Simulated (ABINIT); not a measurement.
# AlN (F-43m): a self-consistent loop beyond G0W0, cycle by cycle

How far does self-consistency move the gap of AlN (F-43m)?

Calculated with ABINIT 10.8.3; PBE and many-body steps on it, plane waves.

This is a report of a sequence of runs, with most program output left out.

**1. The structure**

It takes space group F-43m (No. 216, cubic). Conventional cell: a = 4.368 Å, b = 4.368 Å, c = 4.368 Å, α = 90.00°, β = 90.00°, γ = 90.00°. Al has 4 N at 1.89 Å nearest. Nearest to N lie 4 Al at 1.89 Å. Farther neighbours and most contacts between anions are not listed.

As a file:

```cif
data_structure
_symmetry_space_group_name_H-M 'P 1'
_symmetry_Int_Tables_number 1
_cell_length_a 3.0886
_cell_length_b 3.0886
_cell_length_c 3.0886
_cell_angle_alpha 60.000
_cell_angle_beta 60.000
_cell_angle_gamma 60.000
_cell_volume 20.83
loop_
_atom_site_label
_atom_site_type_symbol
_atom_site_fract_x
_atom_site_fract_y
_atom_site_fract_z
_atom_site_occupancy
Al1 Al 0.00000 0.00000 0.00000 1
N2 N 0.75000 0.75000 0.75000 1
```

The cell and positions are those that the Materials Project relaxed with its own functionals (PBE, PBE+U or r2SCAN), kept fixed. This is not the form that AlN usually takes at ambient conditions.

**2. Empty states on the mesh, 6×6×6 mesh, 107 bands**

This step: ABINIT 10.8.3; DFT, PBE, plane waves, norm-conserving pseudopotentials.

The sums over transitions need many empty states on a uniform mesh; this step solves for them.

run.abi reads:

```
acell 3*1.0 Angstrom
rprim 
  -0.000000000000 2.183993559600 2.183993559600
  2.183993559600 -0.000000000000 2.183993559600
  2.183993559600 2.183993559600 -0.000000000000
ntypat 2
znucl 13 7
natom 2
typat 1 2
xred 
  0.000000000000 0.000000000000 0.000000000000
  0.750000000000 0.750000000000 0.750000000000
pp_dirpath "pseudos"
pseudos "Al.upf, N.upf"
ecut 36
ngkpt 6 6 6
nshiftk 1
shiftk 0 0 0
kptopt 1
chksymbreak 0
irdden 1
istwfk *1
nband 107
prtvol 0
optdriver 6
gwr_task "HDIAGO"
paral_kgb 0
occopt 1
indata_prefix "in"
outdata_prefix "out"
tmpdata_prefix "tmp"
```

Launch:

```bash
> OMP_NUM_THREADS=1 mpirun -n 8 abinit run.abi > log
```

It took 4.2 s on 8 MPI ranks of Intel Xeon 6975P-C (Granite Rapids), shared host; peak memory 0.86 GiB; 32 s of CPU time.

This step gave:

| Quantity | Value |
| --- | --- |
| gap | 3.325 eV |
| k of the valence top | 0, 0, 0 |
| k of the conduction bottom | 0.5, 0.5, 0 |
| least direct gap | 4.192 eV |
| k points computed | 16 |
| lowest point of the top converged band, above the valence top | 142.0660 eV |

On this mesh the gap is 3.325 eV.

The density comes from a self-consistent run that is not shown.

**3. Screening, 6×6×6 mesh, 99 bands, screening to 217.7 eV**

The RPA dielectric matrix is built and inverted for each q.

This step: RPA screening on PBE, plane waves, norm-conserving pseudopotentials.

Changes to run.abi since step 2:

```diff
@@ -20,10 +20,11 @@
 chksymbreak 0
-irdden 1
 istwfk *1
-nband 107
-prtvol 0
-optdriver 6
-gwr_task "HDIAGO"
-paral_kgb 0
 occopt 1
+irdwfk 1
+optdriver 3
+nband 99
+ecuteps 8
+inclvkb 2
+awtr 1
+symchi 1
 indata_prefix "in"
```

Elapsed: 16 s, on 8 MPI ranks; peak memory 1.2 GiB.

Numbers from this step:

```
ε∞ with local fields, on this mesh, along the program's q direction : 4.348
the same without local fields                                       : 4.791
plasma frequency                                                    : 23.01 eV
plane waves in the screening matrix                                 : 169
```

Local fields lower ε∞ by 9 %.

**4. G0W0**

The self-energy is evaluated for the states that the input lists, and the levels follow from it, in one-shot runs by the linearised quasiparticle equation.

This step: G0W0 on PBE, plane waves, norm-conserving pseudopotentials.

Changes to run.abi since step 3:

```diff
@@ -23,8 +23,17 @@
 irdwfk 1
-optdriver 3
+optdriver 4
 nband 99
+gwcalctyp 0
+ecutsigx 36
+symsigma 1
+nkptgw 2
+kptgw 
+  0.0000000000 0.0000000000 0.0000000000
+  0.5000000000 0.5000000000 0.0000000000
+bdgw 
+  2 8
+  3 6
 ecuteps 8
-inclvkb 2
-awtr 1
-symchi 1
+irdscr 1
+ppmodel 1
 indata_prefix "in"
```

Run time: 5 s. Hardware: 8 MPI ranks; peak memory 1.2 GiB; 38 s of CPU time.

This step gave:

| Property | Result |
| --- | --- |
| G0W0 gap on the points computed | 4.518 eV |
| starting gap on the mesh | 3.325 eV |
| k of the valence top | 0, 0, 0 |
| k of the conduction bottom | 0.5, 0.5, 0 |
| Z at the valence top | 0.785 |
| Z at the conduction bottom | 0.835 |
| least direct G0W0 gap on the computed points | 5.586 eV |

The gap on the mesh goes from 3.32 eV to 4.52 eV, a correction of +1.19 eV.

**5. Self-consistent COHSEX, cycle 1**

This step: self-consistent COHSEX on PBE, plane waves, norm-conserving pseudopotentials.

Changes to run.abi since step 4:

```diff
@@ -25,15 +25,43 @@
 nband 99
-gwcalctyp 0
+gwcalctyp 27
 ecutsigx 36
-symsigma 1
-nkptgw 2
+symsigma 0
+nkptgw 16
 kptgw 
   0.0000000000 0.0000000000 0.0000000000
+  0.1666666667 0.0000000000 0.0000000000
+  0.3333333333 0.0000000000 0.0000000000
+  0.5000000000 0.0000000000 0.0000000000
+  0.1666666667 0.1666666667 0.0000000000
+  0.3333333333 0.1666666667 0.0000000000
+  0.5000000000 0.1666666667 0.0000000000
+  -0.3333333333 0.1666666667 0.0000000000
+  -0.1666666667 0.1666666667 0.0000000000
+  0.3333333333 0.3333333333 0.0000000000
+  0.5000000000 0.3333333333 0.0000000000
+  -0.3333333333 0.3333333333 0.0000000000
   0.5000000000 0.5000000000 0.0000000000
+  0.5000000000 0.3333333333 0.1666666667
+  -0.3333333333 0.3333333333 0.1666666667
+  -0.3333333333 0.5000000000 0.1666666667
 bdgw 
-  2 8
-  3 6
+  1 13
+  1 13
+  1 13
+  1 13
+  1 13
+  1 13
+  1 13
+  1 13
+  1 13
+  1 13
+  1 13
+  1 13
+  1 13
+  1 13
+  1 13
+  1 13
 ecuteps 8
 irdscr 1
-ppmodel 1
+rhoqpmix 0.3
 indata_prefix "in"
```

The job ended after 37 s (8 MPI ranks; peak memory 1.8 GiB; 4.8 min of CPU time).

Numbers from this step:

| Property | Result |
| --- | --- |
| quasiparticle gap on the mesh | 6.563 eV |
| gap of the density functional on the mesh | 3.325 eV |
| k of the valence top | 0, 0, 0 |
| k of the conduction bottom | 0.5, 0.5, 0 |
| Z at the valence top | 1 |
| Z at the conduction bottom | 1 |
| least direct quasiparticle gap on the computed points | 7.241 eV |

Against G0W0 in ABINIT (6×6×6 mesh, 99 bands, screening to 217.7 eV, Godby-Needs plasmon pole), the gap moves by +2.045 eV.

**6. Screening, 6×6×6 mesh, 99 bands, screening to 217.7 eV**

This step: RPA screening on PBE, plane waves, norm-conserving pseudopotentials.

run.abi reads:

```
acell 3*1.0 Angstrom
rprim 
  -0.000000000000 2.183993559600 2.183993559600
  2.183993559600 -0.000000000000 2.183993559600
  2.183993559600 2.183993559600 -0.000000000000
ntypat 2
znucl 13 7
natom 2
typat 1 2
xred 
  0.000000000000 0.000000000000 0.000000000000
  0.750000000000 0.750000000000 0.750000000000
pp_dirpath "pseudos"
pseudos "Al.upf, N.upf"
ecut 36
ngkpt 6 6 6
nshiftk 1
shiftk 0 0 0
kptopt 1
chksymbreak 0
istwfk *1
occopt 1
irdwfk 1
optdriver 3
nband 99
ecuteps 8
inclvkb 2
awtr 1
symchi 1
gwcalctyp 27
nfreqre 1
nfreqim 0
mbpt_sciss 3.703 eV
nqptdm 1
qptdm 
  0 0 0
indata_prefix "in"
outdata_prefix "out"
tmpdata_prefix "tmp"
```

The job ended after 2.2 s (8 MPI ranks; peak memory 0.14 GiB).

This step gave:

```
ε∞ with local fields, on this mesh, along the program's q direction : 3.398
the same without local fields                                       : 3.663
plasma frequency                                                    : 23.01 eV
plane waves in the screening matrix                                 : 169
```

This screening uses the functional's bands under a rigid shift, the mean opening of the cycle before.

**7. Screening, 6×6×6 mesh, 99 bands, screening to 217.7 eV**

This step: RPA screening on PBE from quasiparticle energies and orbitals, plane waves, norm-conserving pseudopotentials.

Changes to run.abi since step 6:

```diff
@@ -32,6 +32,20 @@
 nfreqim 0
-mbpt_sciss 3.703 eV
-nqptdm 1
+irdqps 1
+nqptdm 15
 qptdm 
-  0 0 0
+  0.1666666667 0.0000000000 0.0000000000
+  0.3333333333 0.0000000000 0.0000000000
+  0.5000000000 0.0000000000 0.0000000000
+  0.1666666667 0.1666666667 0.0000000000
+  0.3333333333 0.1666666667 0.0000000000
+  0.5000000000 0.1666666667 0.0000000000
+  -0.3333333333 0.1666666667 0.0000000000
+  -0.1666666667 0.1666666667 0.0000000000
+  0.3333333333 0.3333333333 0.0000000000
+  0.5000000000 0.3333333333 0.0000000000
+  -0.3333333333 0.3333333333 0.0000000000
+  0.5000000000 0.5000000000 0.0000000000
+  0.5000000000 0.3333333333 0.1666666667
+  -0.3333333333 0.3333333333 0.1666666667
+  -0.3333333333 0.5000000000 0.1666666667
 indata_prefix "in"
```

mrgscr.stdin reads:

```
2
merged
q0_SCR
out_SCR
1
```

Launch:

```bash
> OMP_NUM_THREADS=1 mpirun -n 8 abinit run.abi > log; mrgscr < mrgscr.stdin
```

The job ended after 14 s (8 MPI ranks; peak memory 1.1 GiB; 1.8 min of CPU time).

Numbers from this step:

* plasma frequency: 23.01 eV
* plane waves in the screening matrix: 169

This screening reads the quasiparticle levels of the cycle before.

**8. Self-consistent COHSEX, cycle 2**

The corrected levels of the last cycle go back in.

This step: self-consistent COHSEX on PBE, plane waves, norm-conserving pseudopotentials.

Changes to run.abi since step 7:

```diff
@@ -23,14 +23,10 @@
 irdwfk 1
-optdriver 3
+optdriver 4
 nband 99
-ecuteps 8
-inclvkb 2
-awtr 1
-symchi 1
 gwcalctyp 27
-nfreqre 1
-nfreqim 0
-irdqps 1
-nqptdm 15
-qptdm 
+ecutsigx 36
+symsigma 0
+nkptgw 16
+kptgw 
+  0.0000000000 0.0000000000 0.0000000000
   0.1666666667 0.0000000000 0.0000000000
@@ -50,2 +46,23 @@
   -0.3333333333 0.5000000000 0.1666666667
+bdgw 
+  1 13
+  1 13
+  1 13
+  1 13
+  1 13
+  1 13
+  1 13
+  1 13
+  1 13
+  1 13
+  1 13
+  1 13
+  1 13
+  1 13
+  1 13
+  1 13
+ecuteps 8
+irdscr 1
+irdqps 1
+rhoqpmix 0.3
 indata_prefix "in"
```

Launch:

```bash
> OMP_NUM_THREADS=1 mpirun -n 8 abinit run.abi > log
```

Wall time 35 s (8 MPI ranks); peak memory 1.8 GiB; 4.6 min of CPU time.

This step gave:

* quasiparticle gap on the mesh: 7.399 eV
* gap of the density functional on the mesh: 3.325 eV
* k of the valence top: 0, 0, 0
* k of the conduction bottom: 0.5, 0.5, 0
* least direct quasiparticle gap on the computed points: 8.099 eV

Against the cycle before, the gap moves by +0.836 eV.

**9. Screening, 6×6×6 mesh, 99 bands, screening to 217.7 eV**

This step: RPA screening on PBE, plane waves, norm-conserving pseudopotentials.

run.abi reads:

```
acell 3*1.0 Angstrom
rprim 
  -0.000000000000 2.183993559600 2.183993559600
  2.183993559600 -0.000000000000 2.183993559600
  2.183993559600 2.183993559600 -0.000000000000
ntypat 2
znucl 13 7
natom 2
typat 1 2
xred 
  0.000000000000 0.000000000000 0.000000000000
  0.750000000000 0.750000000000 0.750000000000
pp_dirpath "pseudos"
pseudos "Al.upf, N.upf"
ecut 36
ngkpt 6 6 6
nshiftk 1
shiftk 0 0 0
kptopt 1
chksymbreak 0
istwfk *1
occopt 1
irdwfk 1
optdriver 3
nband 99
ecuteps 8
inclvkb 2
awtr 1
symchi 1
gwcalctyp 27
nfreqre 1
nfreqim 0
mbpt_sciss 4.594 eV
nqptdm 1
qptdm 
  0 0 0
indata_prefix "in"
outdata_prefix "out"
tmpdata_prefix "tmp"
```

Wall time 2.1 s (8 MPI ranks); peak memory 0.15 GiB.

This step gave:

```
ε∞ with local fields, on this mesh, along the program's q direction : 3.251
the same without local fields                                       : 3.491
plasma frequency                                                    : 23.01 eV
plane waves in the screening matrix                                 : 169
```

This screening uses the functional's bands under a rigid shift, the mean opening of the cycle before.

**10. Screening, 6×6×6 mesh, 99 bands, screening to 217.7 eV**

This step: RPA screening on PBE from quasiparticle energies and orbitals, plane waves, norm-conserving pseudopotentials.

Changes to run.abi since step 9:

```diff
@@ -32,6 +32,20 @@
 nfreqim 0
-mbpt_sciss 4.594 eV
-nqptdm 1
+irdqps 1
+nqptdm 15
 qptdm 
-  0 0 0
+  0.1666666667 0.0000000000 0.0000000000
+  0.3333333333 0.0000000000 0.0000000000
+  0.5000000000 0.0000000000 0.0000000000
+  0.1666666667 0.1666666667 0.0000000000
+  0.3333333333 0.1666666667 0.0000000000
+  0.5000000000 0.1666666667 0.0000000000
+  -0.3333333333 0.1666666667 0.0000000000
+  -0.1666666667 0.1666666667 0.0000000000
+  0.3333333333 0.3333333333 0.0000000000
+  0.5000000000 0.3333333333 0.0000000000
+  -0.3333333333 0.3333333333 0.0000000000
+  0.5000000000 0.5000000000 0.0000000000
+  0.5000000000 0.3333333333 0.1666666667
+  -0.3333333333 0.3333333333 0.1666666667
+  -0.3333333333 0.5000000000 0.1666666667
 indata_prefix "in"
```

mrgscr.stdin is that of step 7.

Launch:

```bash
> OMP_NUM_THREADS=1 mpirun -n 8 abinit run.abi > log; mrgscr < mrgscr.stdin
```

The job ended after 14 s (8 MPI ranks; peak memory 1.1 GiB).

This step gave:

| Quantity | Value |
| --- | --- |
| plasma frequency | 23.01 eV |
| plane waves in the screening matrix | 169 |

This screening reads the quasiparticle levels of the cycle before.

**11. Self-consistent COHSEX, cycle 3**

This step: self-consistent COHSEX on PBE, plane waves, norm-conserving pseudopotentials.

Changes to run.abi since step 10:

```diff
@@ -23,14 +23,10 @@
 irdwfk 1
-optdriver 3
+optdriver 4
 nband 99
-ecuteps 8
-inclvkb 2
-awtr 1
-symchi 1
 gwcalctyp 27
-nfreqre 1
-nfreqim 0
-irdqps 1
-nqptdm 15
-qptdm 
+ecutsigx 36
+symsigma 0
+nkptgw 16
+kptgw 
+  0.0000000000 0.0000000000 0.0000000000
   0.1666666667 0.0000000000 0.0000000000
@@ -50,2 +46,23 @@
   -0.3333333333 0.5000000000 0.1666666667
+bdgw 
+  1 13
+  1 13
+  1 13
+  1 13
+  1 13
+  1 13
+  1 13
+  1 13
+  1 13
+  1 13
+  1 13
+  1 13
+  1 13
+  1 13
+  1 13
+  1 13
+ecuteps 8
+irdscr 1
+irdqps 1
+rhoqpmix 0.3
 indata_prefix "in"
```

Launch:

```bash
> OMP_NUM_THREADS=1 mpirun -n 8 abinit run.abi > log
```

Wall time 35 s (8 MPI ranks); peak memory 1.8 GiB.

This step gave:

| Quantity | Value |
| --- | --- |
| quasiparticle gap on the mesh | 7.414 eV |
| gap of the density functional on the mesh | 3.325 eV |
| k of the valence top | 0, 0, 0 |
| k of the conduction bottom | 0.5, 0.5, 0 |
| least direct quasiparticle gap on the computed points | 8.200 eV |

Against the cycle before, the gap moves by +0.015 eV.

**12. Screening, 6×6×6 mesh, 99 bands, screening to 217.7 eV**

This step: RPA screening on PBE, plane waves, norm-conserving pseudopotentials.

run.abi reads:

```
acell 3*1.0 Angstrom
rprim 
  -0.000000000000 2.183993559600 2.183993559600
  2.183993559600 -0.000000000000 2.183993559600
  2.183993559600 2.183993559600 -0.000000000000
ntypat 2
znucl 13 7
natom 2
typat 1 2
xred 
  0.000000000000 0.000000000000 0.000000000000
  0.750000000000 0.750000000000 0.750000000000
pp_dirpath "pseudos"
pseudos "Al.upf, N.upf"
ecut 36
ngkpt 6 6 6
nshiftk 1
shiftk 0 0 0
kptopt 1
chksymbreak 0
istwfk *1
occopt 1
irdwfk 1
optdriver 3
nband 99
ecuteps 8
inclvkb 2
awtr 1
symchi 1
gwcalctyp 27
nfreqre 1
nfreqim 0
mbpt_sciss 4.681 eV
nqptdm 1
qptdm 
  0 0 0
indata_prefix "in"
outdata_prefix "out"
tmpdata_prefix "tmp"
```

The job ended after 2 s (8 MPI ranks; peak memory 0.14 GiB; 14 s of CPU time).

Numbers from this step:

```
ε∞ with local fields, on this mesh, along the program's q direction : 3.237
the same without local fields                                       : 3.475
plasma frequency                                                    : 23.01 eV
plane waves in the screening matrix                                 : 169
```

This screening uses the functional's bands under a rigid shift, the mean opening of the cycle before.

**13. Screening, 6×6×6 mesh, 99 bands, screening to 217.7 eV**

This step: RPA screening on PBE from quasiparticle energies and orbitals, plane waves, norm-conserving pseudopotentials.

Changes to run.abi since step 12:

```diff
@@ -32,6 +32,20 @@
 nfreqim 0
-mbpt_sciss 4.681 eV
-nqptdm 1
+irdqps 1
+nqptdm 15
 qptdm 
-  0 0 0
+  0.1666666667 0.0000000000 0.0000000000
+  0.3333333333 0.0000000000 0.0000000000
+  0.5000000000 0.0000000000 0.0000000000
+  0.1666666667 0.1666666667 0.0000000000
+  0.3333333333 0.1666666667 0.0000000000
+  0.5000000000 0.1666666667 0.0000000000
+  -0.3333333333 0.1666666667 0.0000000000
+  -0.1666666667 0.1666666667 0.0000000000
+  0.3333333333 0.3333333333 0.0000000000
+  0.5000000000 0.3333333333 0.0000000000
+  -0.3333333333 0.3333333333 0.0000000000
+  0.5000000000 0.5000000000 0.0000000000
+  0.5000000000 0.3333333333 0.1666666667
+  -0.3333333333 0.3333333333 0.1666666667
+  -0.3333333333 0.5000000000 0.1666666667
 indata_prefix "in"
```

mrgscr.stdin is that of step 10.

Launch:

```bash
> OMP_NUM_THREADS=1 mpirun -n 8 abinit run.abi > log; mrgscr < mrgscr.stdin
```

Wall time 14 s (8 MPI ranks); peak memory 1.1 GiB; 1.8 min of CPU time.

This step gave:

```
plasma frequency                    : 23.01 eV
plane waves in the screening matrix : 169
```

This screening reads the quasiparticle levels of the cycle before.

**14. Self-consistent COHSEX, cycle 4**

This step: self-consistent COHSEX on PBE, plane waves, norm-conserving pseudopotentials.

Changes to run.abi since step 13:

```diff
@@ -23,14 +23,10 @@
 irdwfk 1
-optdriver 3
+optdriver 4
 nband 99
-ecuteps 8
-inclvkb 2
-awtr 1
-symchi 1
 gwcalctyp 27
-nfreqre 1
-nfreqim 0
-irdqps 1
-nqptdm 15
-qptdm 
+ecutsigx 36
+symsigma 0
+nkptgw 16
+kptgw 
+  0.0000000000 0.0000000000 0.0000000000
   0.1666666667 0.0000000000 0.0000000000
@@ -50,2 +46,23 @@
   -0.3333333333 0.5000000000 0.1666666667
+bdgw 
+  1 13
+  1 13
+  1 13
+  1 13
+  1 13
+  1 13
+  1 13
+  1 13
+  1 13
+  1 13
+  1 13
+  1 13
+  1 13
+  1 13
+  1 13
+  1 13
+ecuteps 8
+irdscr 1
+irdqps 1
+rhoqpmix 0.3
 indata_prefix "in"
```

Launch:

```bash
> OMP_NUM_THREADS=1 mpirun -n 8 abinit run.abi > log
```

Wall time 34 s (8 MPI ranks); peak memory 1.8 GiB.

Numbers from this step:

```
quasiparticle gap on the mesh                         : 7.241 eV
gap of the density functional on the mesh             : 3.325 eV
k of the valence top                                  : 0, 0, 0
k of the conduction bottom                            : 0.5, 0.5, 0
least direct quasiparticle gap on the computed points : 8.104 eV
```

Against the cycle before, the gap moves by −0.173 eV.

**15. Screening, 6×6×6 mesh, 99 bands, screening to 217.7 eV**

This step: RPA screening on PBE, plane waves, norm-conserving pseudopotentials.

run.abi reads:

```
acell 3*1.0 Angstrom
rprim 
  -0.000000000000 2.183993559600 2.183993559600
  2.183993559600 -0.000000000000 2.183993559600
  2.183993559600 2.183993559600 -0.000000000000
ntypat 2
znucl 13 7
natom 2
typat 1 2
xred 
  0.000000000000 0.000000000000 0.000000000000
  0.750000000000 0.750000000000 0.750000000000
pp_dirpath "pseudos"
pseudos "Al.upf, N.upf"
ecut 36
ngkpt 6 6 6
nshiftk 1
shiftk 0 0 0
kptopt 1
chksymbreak 0
istwfk *1
occopt 1
irdwfk 1
optdriver 3
nband 99
ecuteps 8
inclvkb 2
awtr 1
symchi 1
gwcalctyp 27
nfreqre 1
nfreqim 0
mbpt_sciss 4.574 eV
nqptdm 1
qptdm 
  0 0 0
indata_prefix "in"
outdata_prefix "out"
tmpdata_prefix "tmp"
```

Wall time 2.1 s (8 MPI ranks); peak memory 0.14 GiB; 15 s of CPU time.

Numbers from this step:

| Quantity | Value |
| --- | --- |
| ε∞ with local fields, on this mesh, along the program's q direction | 3.254 |
| the same without local fields | 3.494 |
| plasma frequency | 23.01 eV |
| plane waves in the screening matrix | 169 |

This screening uses the functional's bands under a rigid shift, the mean opening of the cycle before.

**16. Screening, 6×6×6 mesh, 99 bands, screening to 217.7 eV**

This step: RPA screening on PBE from quasiparticle energies and orbitals, plane waves, norm-conserving pseudopotentials.

Changes to run.abi since step 15:

```diff
@@ -32,6 +32,20 @@
 nfreqim 0
-mbpt_sciss 4.574 eV
-nqptdm 1
+irdqps 1
+nqptdm 15
 qptdm 
-  0 0 0
+  0.1666666667 0.0000000000 0.0000000000
+  0.3333333333 0.0000000000 0.0000000000
+  0.5000000000 0.0000000000 0.0000000000
+  0.1666666667 0.1666666667 0.0000000000
+  0.3333333333 0.1666666667 0.0000000000
+  0.5000000000 0.1666666667 0.0000000000
+  -0.3333333333 0.1666666667 0.0000000000
+  -0.1666666667 0.1666666667 0.0000000000
+  0.3333333333 0.3333333333 0.0000000000
+  0.5000000000 0.3333333333 0.0000000000
+  -0.3333333333 0.3333333333 0.0000000000
+  0.5000000000 0.5000000000 0.0000000000
+  0.5000000000 0.3333333333 0.1666666667
+  -0.3333333333 0.3333333333 0.1666666667
+  -0.3333333333 0.5000000000 0.1666666667
 indata_prefix "in"
```

mrgscr.stdin is that of step 13.

Launch:

```bash
> OMP_NUM_THREADS=1 mpirun -n 8 abinit run.abi > log; mrgscr < mrgscr.stdin
```

It took 14 s on 8 MPI ranks; peak memory 1.1 GiB; 1.9 min of CPU time.

Numbers from this step:

| Quantity | Value |
| --- | --- |
| plasma frequency | 23.01 eV |
| plane waves in the screening matrix | 169 |

This screening reads the quasiparticle levels of the cycle before.

[end of part 1 of 2]

[Paths, hosts, dates, memory and timing lines, banners, echoed tables and standing remarks are left out of the program output.]

[Logs are printed without paths, hosts, clocks, repeated set-up lines and the standing remarks that a program may print on its own settings, such as how far it seeks lower states.]

[Runs of the session that timed out or met a known fault of the program may be left out.]

[Hosts, paths, dates, database ids (printed as entryN), source tags and the programs' standing remarks are cut or masked in the printed files.]

[G0W0 gaps are taken among the corrected bands and points alone; a level outside them can change the order at an edge.]

[Where the unnamed code stands beside ABINIT at settings called matched, ABINIT's density can come from a denser mesh and the files from another edition; pairs whose starting gaps differed by over 0.03 eV were left out, so agreement reads better than it is.]
